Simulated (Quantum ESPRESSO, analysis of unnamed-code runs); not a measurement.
# LiBr (Fm-3m):H_i (+1), modes by finite differences (Quantum ESPRESSO), part 2 of 2

Aim: the highest vibrational modes at H_i in LiBr (Fm-3m), charge +1, from forces under small displacements. Model: a cell of 54 host atoms with 1 H put in.

Quantum ESPRESSO 7.5; Quantum ESPRESSO plane-wave DFT, PBE, JTH 2.0 PBE potentials; relaxation and finite-displacement force constants of a defect supercell.

So far: The starting structure; Relaxation.

### 2. Relaxation (continued)

Level of this step: Quantum ESPRESSO plane-wave DFT, PBE, JTH 2.0 PBE potentials; relaxation of all atoms of a defect supercell at fixed charge in a uniform background (Quantum ESPRESSO).

Relaxation path (22 of 67):

```
step  energy less that of the first step (eV)
   0                                   0.0000
   3                                  -1.1479
   6                                  -1.5534
   9                                  -1.6701
  13                                  -1.7158
  16                                  -1.7328
  19                                  -1.7633
  22                                  -1.8130
  25                                  -1.8848
  28                                  -1.9601
  31                                  -2.0141
  35                                  -2.0871
  38                                  -2.1095
  41                                  -2.1188
  44                                  -2.1277
  47                                  -2.1295
  50                                  -2.1313
  53                                  -2.1321
  57                                  -2.1335
  60                                  -2.1340
  63                                  -2.1349
  66                                  -2.1353
```

The atoms that moved most (Å):

```
atom      dx      dy      dz  length
 H55  -0.074  -1.283  -0.001   1.285
Li35   0.307   0.274   0.011   0.411
Li33  -0.265  -0.290   0.023   0.393
Br16  -0.200   0.231  -0.006   0.306
 Li5   0.238   0.044  -0.001   0.242
 Li3  -0.010  -0.237   0.007   0.238
Li47   0.030   0.225  -0.018   0.227
Li45  -0.201   0.003  -0.021   0.203
```

First to last step the energy falls by 2.135 eV; the largest move, 1.29 Å, is that of H55.

### 3. Displaced atoms

Forces at +u and −u give one row of force constants by a central difference; the threshold is tighter, since small differences of forces are read.

5 atoms, the light atom and those nearest to it (Br16, Br28, Li33, Li35 and H55) are moved by ±0.015 Å along x, y and z, one at a time: 30 runs. The first:

Contents of pw.in:

```
&CONTROL
  calculation = 'scf'
  prefix = 'pwscf'
  outdir = './tmp'
  pseudo_dir = './pseudo'
  tprnfor = .true.
  disk_io = 'low'
/
&SYSTEM
  ibrav = 0
  nat = 55
  ntyp = 3
  ecutwfc = 40
  ecutrho = 240
  nbnd = 143
  occupations = 'smearing'
  smearing = 'fd'
  degauss = 0.00073499
  tot_charge = 1
  nosym = .true.
/
&ELECTRONS
  conv_thr = 1d-09
  electron_maxstep = 100
  mixing_beta = 0.5
  startingpot = 'file'
  startingwfc = 'file'
/
ATOMIC_SPECIES
Li     6.9400 Li.GGA_PBE-JTH.UPF
Br    79.9040 Br.GGA_PBE-JTH.UPF
H      1.0080 H.GGA_PBE-JTH.UPF
CELL_PARAMETERS angstrom
   0.0000000000    8.2603441756    8.2603441756
   8.2603441756    0.0000000000    8.2603441756
   8.2603441756    8.2603441756    0.0000000000
ATOMIC_POSITIONS crystal
Li     0.0006950224   -0.0010617833    0.0014342107
Br     0.1660154882    0.1581121243    0.1737974848
[... 9 atom lines left out ...]
Br     0.1692784858    0.4969979725    0.8378140298
[... 3 atom lines left out ...]
Br     0.1937984700    0.8057318835    0.5023436788
[... 11 atom lines left out ...]
Br     0.4865478173    0.5128803791    0.5012518414
[... 5 atom lines left out ...]
Br     0.5027045074    0.8304375165    0.5042511834
Li     0.3331072040    0.6666907007    0.7040913437
[... 19 atom lines left out ...]
H      0.3406128913    0.6588891753    0.5014207879
K_POINTS gamma
```

Started as:

```sh
OMP_NUM_THREADS=1 mpirun -n 4 pw.x -in pw.in > pw.out
```

The program printed:

```text
[shortened: banners, details of potentials and solvers, and blank lines are left out]
[banner, memory and clock lines left out]
     file Li.GGA_PBE-JTH.UPF: wavefunction(s)  1S 2S 0S 2P 0P renormalized
     file Br.GGA_PBE-JTH.UPF: wavefunction(s)  4S 0S 4P 0P renormalized
     file H.GGA_PBE-JTH.UPF: wavefunction(s)  1S 0S 0P renormalized
     gamma-point specific algorithms are used
     bravais-lattice index     =            0
     lattice parameter (alat)  =      22.0756  a.u.
     unit-cell volume          =    7607.1333 (a.u.)^3
     number of atoms/cell      =           55
     number of atomic types    =            3
     number of electrons       =       270.00
     number of Kohn-Sham states=          143
     kinetic-energy cutoff     =      40.0000  Ry
     charge density cutoff     =     240.0000  Ry
     scf convergence threshold =      1.0E-09
     mixing beta               =       0.5000
     number of iterations used =            8  plain     mixing
[...]
./tmp/pwscf.save/charge-density
     Checking if some PAW data can be deallocated...
     Self-consistent Calculation
     iteration #  1     ecut=    40.00 Ry     beta= 0.50
     total energy              =   -5931.56868453 Ry
     estimated scf accuracy    <       0.01193977 Ry
     iteration #  2     ecut=    40.00 Ry     beta= 0.50
[...]
total energy              =   -5931.57209776 Ry
     estimated scf accuracy    <          1.1E-09 Ry
     iteration #  9     ecut=    40.00 Ry     beta= 0.50
[...]
k = 0.0000 0.0000 0.0000 ( 16324 PWs)   bands (ev):
   -42.4462 -42.4235 -42.4132 -42.4045 -42.3864 -42.3843 -42.3567 -42.3365
[...]
the Fermi energy is     4.8768 ev
!    total energy              =   -5931.57209776 Ry
[...]
estimated scf accuracy    <          9.5E-11 Ry
[...]
convergence has been achieved in   9 iterations
     Forces acting on atoms (cartesian axes, Ry/au):
     atom    1 type  1   force =    -0.00016756   -0.00003101   -0.00005115
[...]
Total force =     0.004386     Total SCF correction =     0.000023
```

Hardware: 4 MPI ranks of Arm Neoverse V2, shared host.

Force on H55 when it is itself moved (eV/Å):

```
move       Fx       Fy       Fz
  −x   0.0375  -0.0027  -0.0001
  +x  -0.0483   0.0174  -0.0001
  −y  -0.0154   0.0501  -0.0001
  +y   0.0046  -0.0354  -0.0001
  −z  -0.0054   0.0073   0.0229
  +z  -0.0054   0.0073  -0.0232
```

### 4. The modes

The force constants among the moved atoms are symmetrised, corrected on the diagonal by the sum over all atoms, weighted by the masses and diagonalised.

Frequencies (cm⁻¹): 42, 65, 66, 70, 74, 144, 146, 205, 251, 261, 268, 287, 646, 773, 986.

The highest, neighbours within 1.3 cm⁻¹ together:

```
mode (cm⁻¹)  modes   mostly on  share
        986      1         H55   0.98
        773      1         H55   0.98
        646      1         H55   0.99
        287      1  2 Li atoms   1.00
        268      1  2 Li atoms   1.00
        261      1        Li33   0.79
        251      1  2 Li atoms   0.98
        205      1  2 Br atoms   1.00
```

With one mass changed (modes that lie mostly on that atom and can be followed):

```
atom  new mass (u)  mode (cm⁻¹)  with the new mass (cm⁻¹)  old over new
 H55         2.014          986                       706         1.396
 H55         2.014          773                       552         1.401
 H55         2.014          646                       459         1.408
```

### 5. Results

```
atoms displaced      : 5
highest modes        : 986, 773, 646, 287 cm⁻¹
highest mode lies on : H55, share 0.98
```

What this shows: The highest mode lies at 986 cm⁻¹, with a share of 0.98 on H55. In the relaxed cell the nearest neighbours of H55 are Br16 at 1.70 Å, Br28 at 1.71 Å and Li33 at 2.36 Å. A mass of 2.01 u on H55 moves the 986 cm⁻¹ mode to 706 cm⁻¹, a ratio of 1.396 against 1.414 for the atom alone on a fixed wall. The host's spectrum isn't part of this session; modes inside it are discrete here only because the other atoms are held. Limits: harmonic modes at zero temperature, one cell at the zone centre, and PBE's own bond lengths, which move frequencies by a few per cent; hydrogen in a bridge or a short hydrogen bond is strongly anharmonic, and modes on the outer displaced atoms depend on the cut.

[Logs are printed without paths, hosts, clocks, repeated set-up lines and the standing remarks that a program may print on its own settings, such as how far it seeks lower states.]

[Hosts, paths, dates, database ids (printed as entryN), source tags and the programs' standing remarks are cut or masked in the printed files.]
